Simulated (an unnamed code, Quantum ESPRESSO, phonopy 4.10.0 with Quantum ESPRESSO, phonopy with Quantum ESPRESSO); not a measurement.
# AgI (P4/nmm): what a setting does to phonons from forces

Which setting is enough for the force constants of AgI (P4/nmm)?

Method: DFT LDA, plane waves, GBRV ultrasoft pseudopotentials (first level), in Quantum ESPRESSO 7.5.

## Step 1: The structure

The structure is tetragonal, space group P4/nmm (No. 129). The conventional cell has a = 4.580 Å, b = 4.580 Å, c = 6.000 Å, α = 90.00°, β = 90.00°, γ = 90.00°. Ag has 4 I at 2.91 Å and 4 Ag at 3.24 Å nearest. Nearest to I lie 4 Ag at 2.91 Å. Farther neighbours and most contacts between anions are not listed.

Coordinates:

```cif
data_structure
_symmetry_space_group_name_H-M 'P4/nmm:1'
_symmetry_Int_Tables_number 129
_cell_length_a 4.5800
_cell_length_b 4.5800
_cell_length_c 6.0000
_cell_angle_alpha 90.000
_cell_angle_beta 90.000
_cell_angle_gamma 90.000
_cell_volume 125.86
loop_
_atom_site_label
_atom_site_type_symbol
_atom_site_symmetry_multiplicity
_atom_site_Wyckoff_symbol
_atom_site_fract_x
_atom_site_fract_y
_atom_site_fract_z
_atom_site_occupancy
Ag1 Ag 2 a 0.00000 0.00000 0.00000 1
I1 I 2 c 0.50000 0.00000 0.30000 1
```

## Step 2: A probe with smearing

A cheap run with smearing and empty bands tells whether the crystal has a gap, which sets the smearing width and the k meshes later on.

This step: DFT LDA, scalar-relativistic, plane waves, PAW; PAW set soft_1 (unnamed code).

input.yaml reads:

```yaml
crystal:
  lattice:
    - [4.58, 0.0, 0.0]
    - [0.0, 4.58, 0.0]
    - [0.0, 0.0, 6.0]
  atoms:
    - { symbol: Ag, position: [0.0, 0.0, 0.0] }
    - { symbol: Ag, position: [0.5, 0.5, 0.0] }
    - { symbol: I, position: [0.5, 0.0, 0.3] }
    - { symbol: I, position: [0.0, 0.5, 0.7] }
kpoints:
  mp_grid: { grid: [4, 4, 4] }
hamiltonian:
  xc: lda
  pseudopotentials: { kind: paw, paw: { folder: soft_1 }, xc_functional: pbe }
scf:
  occupations: { method: gaussian, width: 0.1 }
output:
  forces: true
  stress: true
  eigenvalues: true
```

Command:

```bash
> dft run input.yaml --threads 4 --pin off --max-ram 9216MiB --backend cpu --events-out ev --progress --plain --runs-dir out
```

Numbers of over 12 decimals in the logs are rounded to 6 here.

The log of the run:

```text
Engine: dft, aarch64-unknown-linux-gnu
Pseudopotentials: kind: paw
Pseudopotential: Ag, paw, valence charge 19, recommended cutoff 420 eV (normal), soft_1/Ag.paw
Pseudopotential: I, paw, valence charge 17, recommended cutoff 420 eV (normal), soft_1/I.paw
Functional definition: SPW92
  exchange = slater_x
  correlation = pw_c
Crystal: 4 atoms, lattice volume = 125.858 Å³
Basis set: ecut = 420 eV, 2469 PW (Γ)
Bands: 44, of which v1, the nominal top of the filled ones, is band 36 counted from 1 (35 counted from 0)
Symmetry: 16 space group operations
Space group: P4/nmm (ITA 129), of the structure as read, at distance tolerance 5.0e-5 Å
k-points: 18 of 64
Non-local potential: Ag, projectors of the file, l = 0: 3, l = 1: 2, l = 2: 2, l = 3: 1
Non-local potential: I, projectors of the file, l = 0: 2, l = 1: 2, l = 2: 2, l = 3: 1
[...]
Σ components = -29628.685780   (vs F -29628.685780, Δ=0.00e0)
--- Forces (eV/Å), atoms counted from 1 ---
  atom   1  Ag     0.00000000     0.00000000     0.00000000
  atom   2  Ag     0.00000000     0.00000000     0.00000000
  atom   3  I     -0.00000000     0.00000000    -0.67591977
  atom   4  I     -0.00000000     0.00000000     0.67591977
  max |Σ_I F_I| component: 2.17e-19 eV/Å
--- Stress (GPa, compression-positive) ---
       -4.216283       0.000000       0.000000
        0.000000      -4.216283       0.000000
        0.000000       0.000000      -3.535718
  P = ⅓ Tr σ = -3.9894 GPa (-39.894 kbar)
--- Band table (eV; the first three rows and the last of 18) ---
  k-point 0: bands = [... 32 lower, 5.6203, 6.7368, 7.5194, 7.5194, 8.5849, 10.7361, 11.4891, 12.6914, ... 2 higher]
  k-point 1: bands = [... 32 lower, 5.8314, 6.4950, 7.2247, 7.2247, 9.4299, 10.9028, 11.6008, 12.7990, ... 2 higher]
  k-point 2: bands = [... 32 lower, 6.2025, 6.3754, 6.7787, 6.7787, 10.6394, 11.2140, 11.3375, 12.0451, ... 2 higher]
  k-point 17: bands = [... 32 lower, 5.1727, 5.1727, 5.8780, 5.8780, 11.9315, 11.9315, 12.5082, 12.5082, ... 2 higher]
[key lines of the parts left out:]
SCF converged after 8 iterations
Free energy (F): -29628.685780 eV
Fermi energy:    8.055343 eV
```

The job ended after 1.9 s (4 threads of Arm Neoverse V2, shared host; peak memory 0.43 GiB).

Worked out from the results:

- pressure: -3.989 GPa
- gap on the k-mesh: 1.065 eV
- volume per atom: 31.46 Å³

A gap of 1.1 eV opens on this mesh, so the crystal is taken as an insulator; the start stands at -4.0 GPa.

## Step 3: Relaxing the cell, Quantum ESPRESSO LDA

A level has its own equilibrium cell, which is sought here. Plane waves with GBRV ultrasoft potentials: the basis doesn't move with the atoms and converges with the cutoff.

This step: DFT LDA, plane waves, GBRV ultrasoft pseudopotentials (Quantum ESPRESSO 7.5).

relax.py reads:

```python
import os
import numpy as np
from ase.io import read, write
from ase.calculators.espresso import Espresso, EspressoProfile
from ase.constraints import FixSymmetry
from ase.optimize import BFGS
from ase.filters import FrechetCellFilter

def calculator(label):
    return Espresso(profile=EspressoProfile(command='mpirun -n 4 pw.x -nk 4', pseudo_dir=os.path.abspath('pseudo')), directory=label,
                    pseudopotentials={'Ag': 'Ag.upf', 'I': 'I.upf'}, kpts=(6, 6, 4),
                    input_data=dict(ecutwfc=54.0, ecutrho=324.0, occupations='smearing', smearing='gaussian', degauss=0.002, conv_thr=1e-10,
                                    mixing_beta=0.7, electron_maxstep=200, tprnfor=True, tstress=True))

atoms = read('POSCAR')
atoms.set_constraint(FixSymmetry(atoms, symprec=1e-3))
atoms.calc = calculator('relax')
opt = BFGS(FrechetCellFilter(atoms), trajectory='relax.traj')
if not opt.run(fmax=0.002, steps=80):
    raise RuntimeError('relaxation not converged')
print('cell', atoms.cell.cellpar().round(4), 'volume per atom', round(atoms.get_volume() / len(atoms), 4))
```

POSCAR reads:

```
Ag I 
 1.0000000000000000
     4.5800000000000001    0.0000000000000000    0.0000000000000000
     0.0000000000000000    4.5800000000000001    0.0000000000000000
     0.0000000000000000    0.0000000000000000    6.0000000000000000
 Ag  I  
   2   2
Direct
  0.0000000000000000  0.0000000000000000  0.0000000000000000
  0.5000000000000000  0.5000000000000000  0.0000000000000000
  0.5000000000000000  0.0000000000000000  0.2999999999999999
  0.0000000000000000  0.5000000000000000  0.6999999999999998
```

Command:

```bash
> python relax.py
```

The log of the run:

```text

```

The run was cut off at its time limit.

No relaxed cell came of it, so the runs below take the starting cell.

## Step 4: Relaxing the atoms, Quantum ESPRESSO LDA

The cell is kept, and the atoms are brought to rest at this level, so that the force constants belong to its own geometry. 

relax.py reads:

```python
import os
import numpy as np
from ase.io import read, write
from ase.calculators.espresso import Espresso, EspressoProfile
from ase.constraints import FixSymmetry
from ase.optimize import BFGS

def calculator(label):
    return Espresso(profile=EspressoProfile(command='mpirun -n 4 pw.x -nk 4', pseudo_dir=os.path.abspath('pseudo')), directory=label,
                    pseudopotentials={'Ag': 'Ag.upf', 'I': 'I.upf'}, kpts=(6, 6, 4),
                    input_data=dict(ecutwfc=40.0, ecutrho=240.0, occupations='smearing', smearing='gaussian', degauss=0.002, conv_thr=1e-10,
                                    mixing_beta=0.7, electron_maxstep=200, tprnfor=True, tstress=False))

atoms = read('POSCAR')
atoms.set_constraint(FixSymmetry(atoms, symprec=1e-3))
atoms.calc = calculator('relax')
opt = BFGS(atoms, trajectory='relax.traj')
if not opt.run(fmax=0.002, steps=80):
    raise RuntimeError('relaxation not converged')
print('cell', atoms.cell.cellpar().round(4), 'volume per atom', round(atoms.get_volume() / len(atoms), 4))
```

POSCAR is that of step 3.

Command:

```bash
> python relax.py
```

The log of the run:

```text
[clock times left out]
Step          Energy          fmax
BFGS:    0    -9807.431482        0.667799
BFGS:    1    -9807.443790        0.620025
BFGS:    2    -9807.515477        0.058854
BFGS:    3    -9807.516134        0.004481
BFGS:    4    -9807.516117        0.000016
cell [ 4.58  4.58  6.   90.   90.   90.  ] volume per atom 31.4646
```

Step by step:

```tsv
step	energy less that of the first step (eV)	largest force (eV/Å)
1	0.0000	0.6678
2	-0.0123	0.6200
3	-0.0840	0.0589
4	-0.0847	0.0045
5	-0.0846	0.0000
```

The atoms that moved most (Å):

```tsv
atom	dx	dy	dz	length
I4	0.000	0.000	0.123	0.123
I3	0.000	0.000	-0.123	0.123
```

The relaxed structure:

```xyz
4
Lattice="4.5800 0.0000 0.0000 0.0000 4.5800 0.0000 0.0000 0.0000 6.0000" Properties=species:S:1:pos:R:3 pbc="T T T"
Ag    0.0000    0.0000    0.0000
Ag    2.2900    2.2900    0.0000
I     2.2900    0.0000    1.6766
I     0.0000    2.2900    4.3234
```

The free energy falls by 21.2 meV an atom, and the optimiser's largest gradient ends at 1.6e-5 eV/Å.

## Step 5: Forces on displaced atoms, shift 0.001 Å

At the zone centre all cells move alike, so single atoms of the unit cell are moved, by 0.001 Å along the few directions that symmetry leaves unlike.

forces.py reads:

```python
import os
import numpy as np
from ase.io import read, write
from ase.calculators.espresso import Espresso, EspressoProfile
from glob import glob

def calculator(label):
    return Espresso(profile=EspressoProfile(command='mpirun -n 4 pw.x -nk 4', pseudo_dir=os.path.abspath('pseudo')), directory=label,
                    pseudopotentials={'Ag': 'Ag.upf', 'I': 'I.upf'}, kpts=(6, 6, 4),
                    input_data=dict(ecutwfc=40.0, ecutrho=240.0, occupations='smearing', smearing='gaussian', degauss=0.002, conv_thr=1e-10,
                                    mixing_beta=0.7, electron_maxstep=200, tprnfor=True, tstress=False))

forces = []
for name in sorted(glob('POSCAR-*')):
    atoms = read(name, format='vasp')
    atoms.calc = calculator(name.replace('POSCAR', 'disp'))
    forces.append(atoms.get_forces())
    print(name, 'energy', round(atoms.get_potential_energy(), 6), 'eV  largest force', round(float(abs(forces[-1]).max()), 5), 'eV/A', flush=True)
np.save('forces.npy', np.array(forces))
```

Edit POSCAR of step 4 so:

```diff
@@ -10,3 +10,3 @@
   0.5000000000000000  0.5000000000000000  0.0000000000000000
-  0.5000000000000000  0.0000000000000000  0.2999999999999999
-  0.0000000000000000  0.5000000000000000  0.6999999999999998
+  0.5000000000000000  0.0000000000000000  0.2794371000000000
+  0.0000000000000000  0.5000000000000000  0.7205629000000000
```

displace.py reads:

```python
import phonopy
from phonopy.interface.calculator import read_crystal_structure, write_supercells_with_displacements

cell, info = read_crystal_structure('POSCAR', interface_mode='vasp')
ph = phonopy.Phonopy(cell, supercell_matrix=[1, 1, 1], primitive_matrix='P')
ph.generate_displacements(distance=0.001)
write_supercells_with_displacements('vasp', ph.supercell, ph.supercells_with_displacements)
ph.save('phonopy_disp.yaml')
print(len(ph.supercells_with_displacements), 'displaced supercells of', len(ph.supercell), 'atoms')
```

Command:

```bash
> python displace.py
> python forces.py
```

The log of the run:

```text
POSCAR-001 energy -9807.51612 eV  largest force 0.0018 eV/A
POSCAR-002 energy -9807.516117 eV  largest force 0.00186 eV/A
POSCAR-003 energy -9807.516116 eV  largest force 0.00348 eV/A
POSCAR-004 energy -9807.516112 eV  largest force 0.00322 eV/A
```

The largest force components lie between 0.0018 and 0.0035 eV/Å; forces this small want a tight SCF.

## Step 6: From forces to phonons, shift 0.001 Å

Forces over shifts give the constants, symmetry fills in the rest, and the drift of the forces is removed so that the acoustic modes vanish at Γ.

phonons.py reads:

```python
import numpy as np
import phonopy

ph = phonopy.load('phonopy_disp.yaml', produce_fc=False, is_nac=False)
f = np.load('forces.npy')
ph.forces = f - f.mean(axis=1, keepdims=True)
ph.produce_force_constants()
ph.symmetrize_force_constants()
ph.run_qpoints([[0, 0, 0]])
print('THz', np.round(ph.qpoints.frequencies[0], 3))
ph.set_irreps([0, 0, 0], degeneracy_tolerance=0.05)
ph.show_irreps()
```

Command:

```bash
> python phonons.py
```

The log of the run:

```text
THz [-1.053 -1.053 -0.     0.     0.     2.135  2.353  2.353  3.285  3.285
  3.29   3.357]

-------------------------------
  Irreducible representations
-------------------------------
q-point: [0. 0. 0.]
Point group: 4/mmm
Point group at q-point: 4/mmm

Original rotation matrices:

     1         2         3         4         5         6
 --------  --------  --------  --------  --------  --------
  1  0  0   0 -1  0  -1  0  0   0  1  0   1  0  0   0 -1  0
  0  1  0   1  0  0   0 -1  0  -1  0  0   0 -1  0  -1  0  0
  0  0  1   0  0  1   0  0  1   0  0  1   0  0 -1   0  0 -1

     7         8         9        10        11        12
 --------  --------  --------  --------  --------  --------
 -1  0  0   0  1  0  -1  0  0   0  1  0   1  0  0   0 -1  0
  0  1  0   1  0  0   0 -1  0  -1  0  0   0  1  0   1  0  0
  0  0 -1   0  0 -1   0  0 -1   0  0 -1   0  0 -1   0  0 -1

    13        14        15        16
 --------  --------  --------  --------
 -1  0  0   0  1  0   1  0  0   0 -1  0
  0  1  0   1  0  0   0 -1  0  -1  0  0
  0  0  1   0  0  1   0  0  1   0  0  1

Transformation matrix:

 1.000  0.000  0.000
 0.000  1.000  0.000
 0.000  0.000  1.000

Rotation matrices after transformation matrix:

     E        C4        C2        C4        C2'      C2''
 --------  --------  --------  --------  --------  --------
  1  0  0   0 -1  0  -1  0  0   0  1  0   1  0  0   0 -1  0
  0  1  0   1  0  0   0 -1  0  -1  0  0   0 -1  0  -1  0  0
  0  0  1   0  0  1   0  0  1   0  0  1   0  0 -1   0  0 -1

    C2'      C2''        i        S4        sgh       S4
 --------  --------  --------  --------  --------  --------
 -1  0  0   0  1  0  -1  0  0   0  1  0   1  0  0   0 -1  0
  0  1  0   1  0  0   0 -1  0  -1  0  0   0  1  0   1  0  0
  0  0 -1   0  0 -1   0  0 -1   0  0 -1   0  0 -1   0  0 -1

    sgv       sgd       sgv       sgd
 --------  --------  --------  --------
 -1  0  0   0  1  0   1  0  0   0 -1  0
  0  1  0   1  0  0   0 -1  0  -1  0  0
  0  0  1   0  0  1   0  0  1   0  0  1

Character table:

  1 (  -1.053): Eg
    ( 2,   0.0) ( 0,   0.0) ( 2, 180.0) ( 0,   0.0) ( 0,   0.0) ( 0,   0.0)
    ( 0,   0.0) ( 0,   0.0) ( 2,   0.0) ( 0,   0.0) ( 2, 180.0) ( 0,   0.0)
    ( 0,   0.0) ( 0,   0.0) ( 0,   0.0) ( 0,   0.0)

  3 (  -0.000): Not found. Try adjusting tolerance value in IRREPS.
    ( 3,   0.0) ( 1,   0.0) ( 1, 180.0) ( 1,   0.0) ( 1, 180.0) ( 1, 180.0)
    ( 1, 180.0) ( 1, 180.0) ( 3, 180.0) ( 1, 180.0) ( 1,   0.0) ( 1, 180.0)
    ( 1,   0.0) ( 1,   0.0) ( 1,   0.0) ( 1,   0.0)

  6 (   2.135): B1g
    ( 1,   0.0) ( 1, 180.0) ( 1,   0.0) ( 1, 180.0) ( 1,   0.0) ( 1, 180.0)
    ( 1,   0.0) ( 1, 180.0) ( 1,   0.0) ( 1, 180.0) ( 1,   0.0) ( 1, 180.0)
    ( 1,   0.0) ( 1, 180.0) ( 1,   0.0) ( 1, 180.0)

  7 (   2.353): Eu
    ( 2,   0.0) ( 0,   0.0) ( 2, 180.0) ( 0,   0.0) ( 0,   0.0) ( 0,   0.0)
    ( 0,   0.0) ( 0,   0.0) ( 2, 180.0) ( 0,   0.0) ( 2,   0.0) ( 0,   0.0)
    ( 0,   0.0) ( 0,   0.0) ( 0,   0.0) ( 0,   0.0)

  9 (   3.285): Not found. Try adjusting tolerance value in IRREPS.
    ( 3,   0.0) ( 1,   0.0) ( 1, 180.0) ( 1,   0.0) ( 1, 180.0) ( 1, 180.0)
    ( 1, 180.0) ( 1, 180.0) ( 1,   0.0) ( 1, 180.0) ( 3, 180.0) ( 1, 180.0)
    ( 1,   0.0) ( 1,   0.0) ( 1,   0.0) ( 1,   0.0)

 12 (   3.357): A1g
    ( 1,   0.0) ( 1,   0.0) ( 1,   0.0) ( 1,   0.0) ( 1,   0.0) ( 1,   0.0)
    ( 1,   0.0) ( 1,   0.0) ( 1,   0.0) ( 1,   0.0) ( 1,   0.0) ( 1,   0.0)
    ( 1,   0.0) ( 1,   0.0) ( 1,   0.0) ( 1,   0.0)
```

Numbers from this step:

```
highest optical zone-centre mode (no LO-TO term) : 112.0 cm⁻¹
lowest optical zone-centre mode                  : -35.14 cm⁻¹
```

No LO-TO term; unit eigenvectors of the mass-weighted matrix. The modes at Γ (shares of kinetic energy by element, %) (negative means imaginary):

```tsv
mode	frequency (cm⁻¹)	Ag %	I %
1	-35.1	61	39
2	-35.1	61	39
3	0.0	46	54
4	0.0	46	54
5	0.0	46	54
6	71.2	100	0
7	78.5	54	46
8	78.5	54	46
9	109.6	39	61
10	109.6	39	61
11	109.7	54	46
12	112.0	0	100
```

Displacements in mode 2 (-35.1 cm⁻¹), the largest set to 1:
```
Ag1  0.23 -1.00  0.00
Ag2 -0.23  1.00  0.00
I3   0.17  0.73  0.00
I4  -0.17 -0.73  0.00
```

Displacements in mode 7 (78.5 cm⁻¹), the largest set to 1:
```
Ag1  0.04  1.00  0.00
Ag2  0.04  1.00  0.00
I3  -0.03 -0.85  0.00
I4  -0.03 -0.85  0.00
```

The lowest optical mode at Γ is imaginary, 35i cm⁻¹.

## Step 7: Atoms to rest in the given cell, Quantum ESPRESSO LDA

The cell is kept, and the atoms are brought to rest at this level, so that the force constants belong to its own geometry. 

relax.py is that of step 4.

POSCAR is that of step 5.

Command:

```bash
> python relax.py
```

The log of the run:

```text
[clock times left out]
Step          Energy          fmax
BFGS:    0    -9807.516117        0.000016
cell [ 4.58  4.58  6.   90.   90.   90.  ] volume per atom 31.4646
```

Hardly anything moved in the relaxation; the energy changed by under 0.2 meV an atom.

The free energy falls by 0.0 meV an atom, and the optimiser's largest gradient ends at 1.6e-5 eV/Å.

## Step 8: Displaced cells, shift 0.005 Å

A small shift can drown in the noise of the forces and a large one picks up anharmonic terms, so the shift is scanned.

forces.py is that of step 5.

POSCAR is that of step 7.

Edit displace.py of step 5 so:

```diff
@@ -5,3 +5,3 @@
 ph = phonopy.Phonopy(cell, supercell_matrix=[1, 1, 1], primitive_matrix='P')
-ph.generate_displacements(distance=0.001)
+ph.generate_displacements(distance=0.005)
 write_supercells_with_displacements('vasp', ph.supercell, ph.supercells_with_displacements)
```

Command:

```bash
> python displace.py
> python forces.py
```

The log of the run:

```text
POSCAR-001 energy -9807.516103 eV  largest force 0.00917 eV/A
POSCAR-002 energy -9807.516106 eV  largest force 0.00906 eV/A
POSCAR-003 energy -9807.516071 eV  largest force 0.0168 eV/A
POSCAR-004 energy -9807.516074 eV  largest force 0.01677 eV/A
```

The largest force components lie between 0.0091 and 0.017 eV/Å.

## Step 9: Force constants by phonopy, shift 0.005 Å

phonons.py is that of step 6.

Command:

```bash
> python phonons.py
```

The log of the run:

```text
THz [-1.085 -1.085 -0.     0.     0.     2.125  2.345  2.345  3.277  3.277
  3.295  3.36 ]

-------------------------------
  Irreducible representations
-------------------------------
q-point: [0. 0. 0.]
Point group: 4/mmm
Point group at q-point: 4/mmm

Original rotation matrices:

     1         2         3         4         5         6
 --------  --------  --------  --------  --------  --------
  1  0  0   0 -1  0  -1  0  0   0  1  0   1  0  0   0 -1  0
  0  1  0   1  0  0   0 -1  0  -1  0  0   0 -1  0  -1  0  0
  0  0  1   0  0  1   0  0  1   0  0  1   0  0 -1   0  0 -1

     7         8         9        10        11        12
 --------  --------  --------  --------  --------  --------
[...]
13        14        15        16
 --------  --------  --------  --------
 -1  0  0   0  1  0   1  0  0   0 -1  0
  0  1  0   1  0  0   0 -1  0  -1  0  0
  0  0  1   0  0  1   0  0  1   0  0  1

Transformation matrix:

 1.000  0.000  0.000
 0.000  1.000  0.000
 0.000  0.000  1.000

Rotation matrices after transformation matrix:

     E        C4        C2        C4        C2'      C2''
[...]
0  1  0   1  0  0   0 -1  0  -1  0  0   0  1  0   1  0  0
  0  0 -1   0  0 -1   0  0 -1   0  0 -1   0  0 -1   0  0 -1

    sgv       sgd       sgv       sgd
 --------  --------  --------  --------
 -1  0  0   0  1  0   1  0  0   0 -1  0
  0  1  0   1  0  0   0 -1  0  -1  0  0
  0  0  1   0  0  1   0  0  1   0  0  1

Character table:

  1 (  -1.085): Eg
    ( 2,   0.0) ( 0,   0.0) ( 2, 180.0) ( 0,   0.0) ( 0,   0.0) ( 0,   0.0)
    ( 0,   0.0) ( 0,   0.0) ( 2,   0.0) ( 0,   0.0) ( 2, 180.0) ( 0,   0.0)
    ( 0,   0.0) ( 0,   0.0) ( 0,   0.0) ( 0,   0.0)

  3 (  -0.000): Not found. Try adjusting tolerance value in IRREPS.
    ( 3,   0.0) ( 1,   0.0) ( 1, 180.0) ( 1,   0.0) ( 1, 180.0) ( 1, 180.0)
[...]
( 1,   0.0) ( 1,   0.0) ( 1,   0.0) ( 1,   0.0)

  6 (   2.125): B1g
[...]
( 1,   0.0) ( 1, 180.0) ( 1,   0.0) ( 1, 180.0)

  7 (   2.345): Eu
[...]
( 0,   0.0) ( 0,   0.0) ( 0,   0.0) ( 0,   0.0)

  9 (   3.277): Not found. Try adjusting tolerance value in IRREPS.
[...]
( 1,   0.0) ( 1,   0.0) ( 1,   0.0) ( 1,   0.0)

 12 (   3.360): A1g
    ( 1,   0.0) ( 1,   0.0) ( 1,   0.0) ( 1,   0.0) ( 1,   0.0) ( 1,   0.0)
    ( 1,   0.0) ( 1,   0.0) ( 1,   0.0) ( 1,   0.0) ( 1,   0.0) ( 1,   0.0)
    ( 1,   0.0) ( 1,   0.0) ( 1,   0.0) ( 1,   0.0)
```

The highest optical mode goes from 112.0 cm⁻¹ in the first run to 112.1 cm⁻¹ in the same cell.

## Step 10: The two compared: Quantum ESPRESSO LDA GBRV ultrasoft 40, shift 0.001 A and Quantum ESPRESSO LDA GBRV ultrasoft 40, shift 0.005 A

Modes are matched by rank at each shared wavevector, so modes of unlike symmetry can be paired where their order differs.

Worked out from the results:

```yaml
root_mean_square_difference: 0.54 cm⁻¹
largest_difference: 1.04 cm⁻¹
```

Mode numbers are those of the first run; the acoustic modes at Γ are left out. Frequencies side by side, by row:

```tsv
q (reciprocal lattice)	mode	Quantum ESPRESSO LDA GBRV ultrasoft 40, shift 0.001 A (cm⁻¹)	Quantum ESPRESSO LDA GBRV ultrasoft 40, shift 0.005 A (cm⁻¹)
0 0 0	1	-35.14	-36.18
0 0 0	2	-35.14	-36.18
0 0 0	6	71.2	70.88
0 0 0	7	78.47	78.22
0 0 0	8	78.47	78.22
0 0 0	9	109.6	109.3
0 0 0	10	109.6	109.3
0 0 0	11	109.7	109.9
0 0 0	12	112	112.1
```

The largest difference on the solved modes is 1.04 cm⁻¹, 0.93 % of the first level's highest frequency.

[end of part 1 of 2]

[Host names and launcher messages were left out of these logs when they were recorded.]

[Logs are printed without paths, hosts, clocks, repeated set-up lines and the standing remarks that a program may print on its own settings, such as how far it seeks lower states.]

[Hosts, paths, dates, database ids (printed as entryN), source tags and the programs' standing remarks are cut or masked in the printed files.]
